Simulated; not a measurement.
## GaP: pressure against volume, fitted and tested on a withheld row

System: GaP, 1 Ga and 1 P in the cell, space group F-43m. From the study “Grüneisen parameters and expansion of GaP (F-43m)”.

Method: DFT PBE, scalar-relativistic, plane waves, PAW. Settings shared by all rows: cutoff 420 eV, 8×8×8 k-mesh, fixed occupations. The log warns that the k-mesh is coarse for the response calculation and asks for a check on a denser one.

Each row is one run; the cell is scaled evenly and the fractional positions agree within 0.0002.

Computed values, one withheld (times on 2 threads of Intel Xeon 6975P-C (Granite Rapids), shared host):

| volume (Å³/atom) | pressure (GPa) | time |
| --- | --- | --- |
| 20.24 | 2.508 | 0.71 s |
| 20.553 | ? | 0.87 s |
| 21.179 | -1.106 | 0.78 s |
| 21.492 | -2.124 | 0.74 s |
| 21.909 | -3.355 | 0.79 s |

Q: Choose a law, fit it, and give the withheld pressure (volume = 20.553 Å³/atom).

**Law.** The bulk modulus is B = −dP/d ln V, and it changes with volume, so the pressure is fitted as a parabola in u = ln(V/21.179). In symbols, P = c0 + c1 u + c2 u², with pressure in GPa.

**Fit.** Least squares on 4 rows gives c0 = -1.10463, c1 = -72.0647 and c2 = 167.468.

| volume (Å³/atom) | u | computed | fit | computed − fit |
| --- | --- | --- | --- | --- |
| 20.24 | -0.045349 | 2.508 | 2.5079 | 0.0001 |
| 21.179 | 0 | -1.106 | -1.1046 | -0.0014 |
| 21.492 | 0.014671 | -2.124 | -2.1258 | 0.0018 |
| 21.909 | 0.033887 | -3.355 | -3.3544 | -0.0006 |

At V = 21.179, where u = 0, the slope gives B = −dP/d ln V = 72.1 GPa. The fit crosses zero pressure at u = -0.0148, V = 20.87 Å³/atom.

**Prediction.** At volume = 20.553 Å³/atom, u = -0.030003, so the law predicts 1.2083 GPa. The computed value is 1.202 GPa, 0.0063 below the prediction (0.5 % of it). The row lies between fitted rows, so this is an interpolation.

[Hosts, paths, dates, database ids (printed as entryN), source tags and the programs' standing remarks are cut or masked in the printed files.]

[A step with changed settings may run another functional than the one named; its input shows which.]
